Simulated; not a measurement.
# Formation energy and levels of the hydrogen on a lattice site H_O in GaBO3 (R-3c)

Wanted: the transition levels of a hydrogen on a lattice site in GaBO3 (R-3c), from a cell of 80 host atoms with 1 O taken out and 1 H put in.

Program: an electronic-structure code. Level of theory: place-levels on PBEsol runs: charge-transition levels and formation energies with image-charge correction and potential alignment at the atomic sites. Results are calculated unless marked as measured.

## Step 1: Starting point

The cell holds 80 atoms: 16 Ga, 16 B, 47 O and 1 H. Its edges and angles: a = 10.832 Å, b = 10.832 Å, c = 10.832 Å, α = 50.1°, β = 50.1°, γ = 50.1°. It derives from GaBO3 (space group R-3c). Nearest the centre at fractional (0.625, 0.474, 0.276): H46 at 0.00 Å, B63 at 1.38 Å, Ga72 at 1.99 Å, Ga41 at 1.99 Å, O77 at 2.39 Å, O25 at 2.39 Å, O68 at 2.75 Å, O28 at 2.75 Å.

Known beforehand: the electronic dielectric constant, (3.90, 3.90, 3.48), and the static one, (10.39, 10.39, 11.08), from a response run on this crystal (DFPT, PBEsol) at that run's own cell.

The cell's shortest repeat is 9.2 Å.

## Step 2: The runs of each charge state

Levels follow from differences of total energies between charge states, each relaxed by itself.

Random displacements of about 0.05 Å break the site symmetry at the start, so that the relaxation can reach a distorted minimum if there is one. Forces are taken at the zone centre alone. The cell holds 1 electron more than the neutral one, with a uniform background that keeps it neutral on the whole.

The sampling was tested on the host first: at the k-points planned (1x1x1 Gamma-centred) its energy lies 0.011 eV an atom from the dense-mesh value, under the bound of 0.02 eV set for this test; that bounds the host's error, not the defect's.

One state's input; the others differ in charge, spin, start and seed, and in occupations where the table says so.

Contents of qm1.relax_smeared/input.yaml:

```yaml
crystal:
  lattice:
    - [4.58490462, 2.64709591, 9.44984534]
    - [-4.58490462, 2.64709591, 9.44984534]
    - [0.0, -5.29419183, 9.44984534]
  atoms:
    - { symbol: Ga, position: [0.25, 0.25, 0.25] }
    - { symbol: Ga, position: [0.0, 0.0, 0.0] }
[... 1 atom line left out ...]
    - { symbol: B, position: [0.375, 0.375, 0.375] }
[... 10 atom lines left out ...]
    - { symbol: O, position: [0.47446154, 0.27553846, 0.625] }
[... 6 atom lines left out ...]
    - { symbol: Ga, position: [0.0, 0.5, 0.0] }
[... 2 atom lines left out ...]
    - { symbol: O, position: [0.47446154, 0.77553846, 0.125] }
[... 1 atom line left out ...]
    - { symbol: O, position: [0.27553846, 0.625, 0.47446154] }
    - { symbol: O, position: [0.375, 0.52553846, 0.22446154] }
[... 12 atom lines left out ...]
    - { symbol: Ga, position: [0.75, 0.25, 0.25] }
[... 2 atom lines left out ...]
    - { symbol: B, position: [0.875, 0.375, 0.375] }
    - { symbol: O, position: [0.97446154, 0.27553846, 0.125] }
    - { symbol: H, position: [0.625, 0.47446154, 0.27553846] }
    - { symbol: O, position: [0.77553846, 0.125, 0.47446154] }
[... 1 atom line left out ...]
    - { symbol: O, position: [0.72446154, 0.375, 0.02553846] }
    - { symbol: O, position: [0.52553846, 0.22446154, 0.375] }
[... 2 atom lines left out ...]
    - { symbol: B, position: [0.625, 0.125, 0.625] }
[... 5 atom lines left out ...]
    - { symbol: O, position: [0.72446154, 0.375, 0.52553846] }
[... 3 atom lines left out ...]
    - { symbol: B, position: [0.625, 0.625, 0.125] }
[... 4 atom lines left out ...]
    - { symbol: O, position: [0.875, 0.52553846, 0.22446154] }
[... 1 atom line left out ...]
    - { symbol: O, position: [0.52553846, 0.72446154, 0.375] }
[... 1 atom line left out ...]
    - { symbol: Ga, position: [0.5, 0.5, 0.5] }
[... 4 atom lines left out ...]
    - { symbol: O, position: [0.77553846, 0.625, 0.97446154] }
[... 2 atom lines left out ...]
    - { symbol: O, position: [0.52553846, 0.72446154, 0.875] }
  host:
    repeats: [2, 2, 2]
    atoms:
      - { symbol: Ga, position: [0.5, 0.5, 0.5] }
      - { symbol: Ga, position: [0.0, 0.0, 0.0] }
      # ... 8 more atoms of the perfect host
total_charge: -1
basis:
  ecutwfc: 420
  xc_grid: 2
hamiltonian:
  xc: pbesol
kpoints:
  mp_grid: { grid: [1, 1, 1] }
scf:
  occupations: { method: fermi_dirac, width: 0.01 }
  max_iter: 60
output:
  forces: true
  charged_corrections:
    epsilon: [3.9, 3.9, 3.48]
    static_epsilon: [10.39, 10.39, 11.08]
    defect_position: [0.625, 0.474462, 0.275538]
relax:
  f_tol: 0.01
  max_steps: 80
  random_displacement: { amplitude: 0.05, seed: 3139 }
checkpoint:
  write: "../qm1.relax_smeared.run"
  compress: false
  write_wavefunctions: true
  write_every: 100000
```

On the command line:

```console
> dft run input.yaml --threads 4 --pin off --max-ram 7536MiB --backend cpu --events-out ev --progress --plain --runs-dir out
```

The run of this state that the levels use, under PBEsol:

Contents of qm1.point/input.yaml:

```yaml
crystal:
  checkpoint: "../qm1.relax_smeared.run"
  host: checkpoint
total_charge: -1
basis:
  ecutwfc: 420
  xc_grid: 2
hamiltonian:
  xc: pbesol
kpoints:
  mp_grid: { grid: [1, 1, 1] }
scf:
  occupations: { method: fermi_dirac, width: 0.01 }
  max_iter: 60
output:
  forces: true
  eigenvalues: true
  charged_corrections:
    epsilon: [3.9, 3.9, 3.48]
    static_epsilon: [10.39, 10.39, 11.08]
    defect_position: [0.625, 0.474462, 0.275538]
  eigenstates: { localisation: true }
  populations: true
  band_densities: [{ bands: [v1, v1] }, { bands: [c1, c1] }]
  write_density: true
  write_potential: true
  volumetric_format: npy
checkpoint:
  read: "../qm1.relax_smeared.run"
  write: "../qm1.point.run"
  compress: false
  write_wavefunctions: false
  write_every: 100000
```

Relaxations under PBEsol at the zone centre alone; times on 4 threads of Arm Neoverse V2, shared host:

```
charge  moment (μB)  occupations    outcome  steps  largest displacement against the far atoms (Å)     time
    −1            0  fermi-dirac  converged     24                                            0.92  2.2 min
    +1            0  fermi-dirac  converged      7                                            0.20     39 s
```

Single points under PBEsol at the zone centre alone; times on 4 threads of Arm Neoverse V2, shared host:

```
charge  moment (μB)  occupations    outcome   time
    −1            0  fermi-dirac  converged  5.4 s
    +1            0  fermi-dirac  converged  5.8 s
```

Distances (Å) from H46 to the nearest atoms after relaxation with PBEsol:

```
charge  moment (μB)      1.       2.      3.       4.       5.      6.
    −1            0  B 1.31  Ga 1.73  O 2.16   O 2.17   O 2.18  O 2.36
    +1            0  B 1.27   O 2.25  O 2.25  Ga 2.29  Ga 2.29  O 2.63
```

## Step 3: Placing the levels, PBEsol

A charged cell interacts with its images and the background, and its potential has another zero than the host's. place-levels removes the first by a point-charge model, screened by the static dielectric constant since the ions have relaxed around the charge, and the second by comparing potentials at atoms far from the defect.

The host is a run of the defect-free crystal in the same cutoffs, grids and k-points, so that basis and sampling errors cancel in part in the differences. Its band edges come from a run of the primitive cell that searches the zone for them. Chemical potentials are energies per atom of O (O2 molecule) and H (H2 molecule), run with the same functional and cutoff.

Contents of levels.point.yaml:

```yaml
host:
  run: host.point.run
  levels_from: { run: edges.point.run }
states: [qm1.point.run, qp1.point.run]
geometry_from:
  qm1.point.run: qm1.relax_smeared.run
  qp1.point.run: qp1.relax_smeared.run
  host.point.run: host.relax.run
chemical_potentials:
  O:
    energy: -558.282649
    dataset: "<sha256 of the dataset>"
  H:
    energy: -15.609288
    dataset: "<sha256 of the dataset>"
epsilon: [3.9, 3.9, 3.48]
static_epsilon: [10.39, 10.39, 11.08]
vertical:
  - { from: qm1.point.run, to: qm1.point_neutral.run }
  - { from: qp1.point.run, to: qp1.point_neutral.run }
```

On the command line:

```console
> dft place-levels levels.point.yaml -- --threads 4 --pin off --max-ram 7536MiB
```

Numbers of over 12 decimals in the logs are rounded to 6 here.

The log of the run:

```text
[... repeated set-up lines and file paths are left out, and long positions are rounded to six places ...]
(+1/-1) 4.034 eV above the valence edge, 0.132 eV under the conduction edge
formation energy of charge +1: +2.014 eV with the Fermi level at the valence edge
formation energy of charge -1: +10.082 eV with the Fermi level at the valence edge
vertical -1 to 0: no energy, since no alignment is typed
  the change from vertical[0].from (qm1.point.run) to vertical[0].to (qm1.point_neutral.run): by its potential at epsilon [3.9, 3.9, 3.48] it stands at 0.593 0.532 0.307, with an rms radius of about 1.9 Å (1.0 1.1 1.2 Å across the planes of the cell's [...]
vertical +1 to 0: no energy, since no alignment is typed
  the change from vertical[1].from (qp1.point.run) to vertical[1].to (qp1.point_neutral.run): by its potential at epsilon [3.9, 3.9, 3.48] it stands at 0.625 0.387 0.363, with an rms radius of about 4.8 Å (2.9 2.7 2.7 Å across the planes of the cell's [...]
  edges by pbesol of host.levels_from (edges.point.run), its mesh sampled to repeats of 32.09 Å (the valence edge -0.017 eV and the conduction edge -0.006 eV from those of the host's own run), gap 4.166 eV; the host is sampled to repeats of 9.17 Å
  the defect's cells are sampled to repeats of 9.17 Å, like sampling
  charge +1: -88769.5727 eV with its correction of +0.069 eV, at epsilon [10.39, 10.39, 11.08], aligned at sites: -0.1509 eV, mean over 35 atomic sites at or beyond 4.58 Å from the host's site at [0.6250, 0.4744, 0.2756] by the defect at [0.6250, 0.4745, [...]
  charge -1: -88746.2826 eV with its correction of +0.582 eV, at epsilon [10.39, 10.39, 11.08], aligned at sites: -0.0767 eV, mean over 35 atomic sites at or beyond 4.58 Å from the host's site at [0.6250, 0.4744, 0.2756] by the defect at [0.6250, 0.4745, [...]
  of states[1] (qp1.point.run): it parts from the run at its places by a charge that spreads by about 2.9 Å along one vector (1.3 Å or more is wide), by its potential at epsilon [3.9, 3.9, 3.48], taken for that of held ions (one typed too small widens it), [...]
  of states[0] (qm1.point.run): its only k-point is the zone centre, where a defect's energies can be off by tenths of an eV or more: see "From the zone centre to a mesh" in the quickstart; [...]
  of vertical[0].from (qm1.point.run): its only k-point is the zone centre, where a defect's energies can be off by tenths of an eV or more: see "From the zone centre to a mesh" in the quickstart; [...]
  of vertical[0].to (qm1.point_neutral.run): its only k-point is the zone centre, where a defect's energies can be off by tenths of an eV or more: see "From the zone centre to a mesh" in the quickstart; [...]
  of vertical[1].from (qp1.point.run): its only k-point is the zone centre, where a defect's energies can be off by tenths of an eV or more: see "From the zone centre to a mesh" in the quickstart; [...]
  of vertical[1].to (qp1.point_neutral.run): its only k-point is the zone centre, where a defect's energies can be off by tenths of an eV or more: see "From the zone centre to a mesh" in the quickstart; [...]
```

Wall time 0.31 s (4 threads of Arm Neoverse V2, shared host).

Levels between the charges placed, in eV above the valence top:

```
        gap (eV)  (+1/−1)
PBEsol      4.17     4.03
```

Corrections by state:

```
charge  moment (μB)  image terms and alignment (eV)  band filling (eV)                                  ε used  over the lowest of its charge, as the program ranks them, band filling apart (eV)
    +1          0.0                           0.069                  -  principal values (10.39, 10.39, 11.08)                                                                              0.000
    −1          0.0                           0.582                  -  principal values (10.39, 10.39, 11.08)                                                                              0.000
```

The charged structures listed were also run neutral, and place-levels reads from each pair, by the potential or the spins, how wide the charge is by which they differ; that can be the carrier of either run.

```
charge  rms radius (Å)  spread where it is widest against the cell (Å)  wide from (Å)  reading
    +1             4.8                                            2.89           1.32     wide
    −1             1.9                                            1.24           1.32   narrow
```

The neutral runs of these pairs need not share the spin of the lowest neutral state, and very wide values only mean spread over the cell.

From the program's caveats on the states, each cut to its opening words:

- charge +1: it parts from the run at its places by a charge that spreads by about 2.9 Å along one vector (1.3 Å or more is wide), by its potential at epsilon [3.9, 3.9, [...]
- charge +1, −1: its only k-point is the zone centre, where a defect's energies can be off by tenths of an eV or more
- charge +1: the far atoms show a dipole or second moment of the defect's charge, for which the correction takes or leaves out 0.081 eV: further moments aren't read, and [...]
- charge +1: its displacements don't fall off away from the defect: farther atoms stand 0.032 Å off the host's places
- charge −1: its alignment with the host at atomic sites is doubtful: the mean over the far sites moves by +0.0507 eV from their farther parts to their nearer, more than [...]
- charge −1: the far atoms show a dipole or second moment of the defect's charge, for which the correction takes or leaves out 0.308 eV: further moments aren't read, and [...]
- charge −1: its displacements don't fall off away from the defect: farther atoms stand 0.033 Å off the host's places

Chemical potentials of the elements' reference phases, run alike. Formation energies (elemental references), with the Fermi level at the valence top and at the conduction bottom (gap 4.17 eV):

```
charge  at valence top (eV)  at conduction bottom (eV)  correction included (eV)
    +1                 2.01                       6.18                      0.07
    −1                10.08                       5.92                      0.58
```

```json
{"Fermi level (eV)": "0.00", "lowest formation energy (eV)": "2.01"}
{"Fermi level (eV)": "0.38", "lowest formation energy (eV)": "2.39"}
{"Fermi level (eV)": "0.76", "lowest formation energy (eV)": "2.77"}
{"Fermi level (eV)": "1.14", "lowest formation energy (eV)": "3.15"}
{"Fermi level (eV)": "1.51", "lowest formation energy (eV)": "3.53"}
{"Fermi level (eV)": "1.89", "lowest formation energy (eV)": "3.91"}
{"Fermi level (eV)": "2.27", "lowest formation energy (eV)": "4.29"}
{"Fermi level (eV)": "2.65", "lowest formation energy (eV)": "4.67"}
{"Fermi level (eV)": "3.03", "lowest formation energy (eV)": "5.04"}
{"Fermi level (eV)": "3.41", "lowest formation energy (eV)": "5.42"}
{"Fermi level (eV)": "3.79", "lowest formation energy (eV)": "5.80"}
{"Fermi level (eV)": "4.17", "lowest formation energy (eV)": "5.92"}
```

## Step 4: Results

```yaml
gap_of_the_host: 4.17 eV (PBEsol)
level_plus_1_minus_1: 4.03 eV above the valence top
lowest_of_the_charges_placed_just_above_the_valence_top_0p02_ev: +1
lowest_of_the_charges_placed_just_below_the_conduction_bottom_0p02_ev: −1
lowest_formation_energy_at_mid_gap_of_the_charges_run_elemental_references: 4.10 eV
```

Of the charges placed (−1 and +1), the lowest changes at 4.03 eV (+1/−1) above the valence top, in a gap of 4.17 eV. (+1/−1) lies nearer to a band edge than the share of the finite-size correction in it (0.26 eV), and that correction holds for a localised charge alone. (+1/−1) lies 0.13 eV from a band edge, less than the doubt on such levels. Charge 0 is missing from the list. Charges above +1 and below −1 were not placed, so these runs say nothing of levels that involve them. States placed: +1 at 0 μB; −1 at 0 μB. Other spin states or structures, where not listed, weren't placed. At charge −1 the atom put in ends up to 0.9 Å from its starting place, so the name tells the start alone and the levels can join different sites. H is taken at its element; compounds, which aren't counted here, bound the chemical potentials and would shift these formation energies. The program doubts the alignment of potentials for at least one state, a sign that the cell is small. Limits: sampling at the zone centre alone can move energies of charged and open-shell states by tenths of an eV or more in cells of this size; PBEsol makes the gap too small and tends to spread out bound carriers; where a gas molecule sets a chemical potential or the host's formation energy, its binding is uncorrected.

[Logs are printed without paths, hosts, clocks, repeated set-up lines and the standing remarks that a program may print on its own settings, such as how far it seeks lower states.]

[Hosts, paths, dates, database ids (printed as entryN), source tags and the programs' standing remarks are cut or masked in the printed files.]

[Where a table of states has a column of steps, it counts the stored structures, which are thinned; the runs took as many ionic steps or more.]

[A defect's name tells the site on which it was built; relaxed atoms can leave that site.]

[For some hosts the program warned that the k-mesh of the response run may be too coarse for force constants and the static dielectric constant; such warnings are not shown here.]
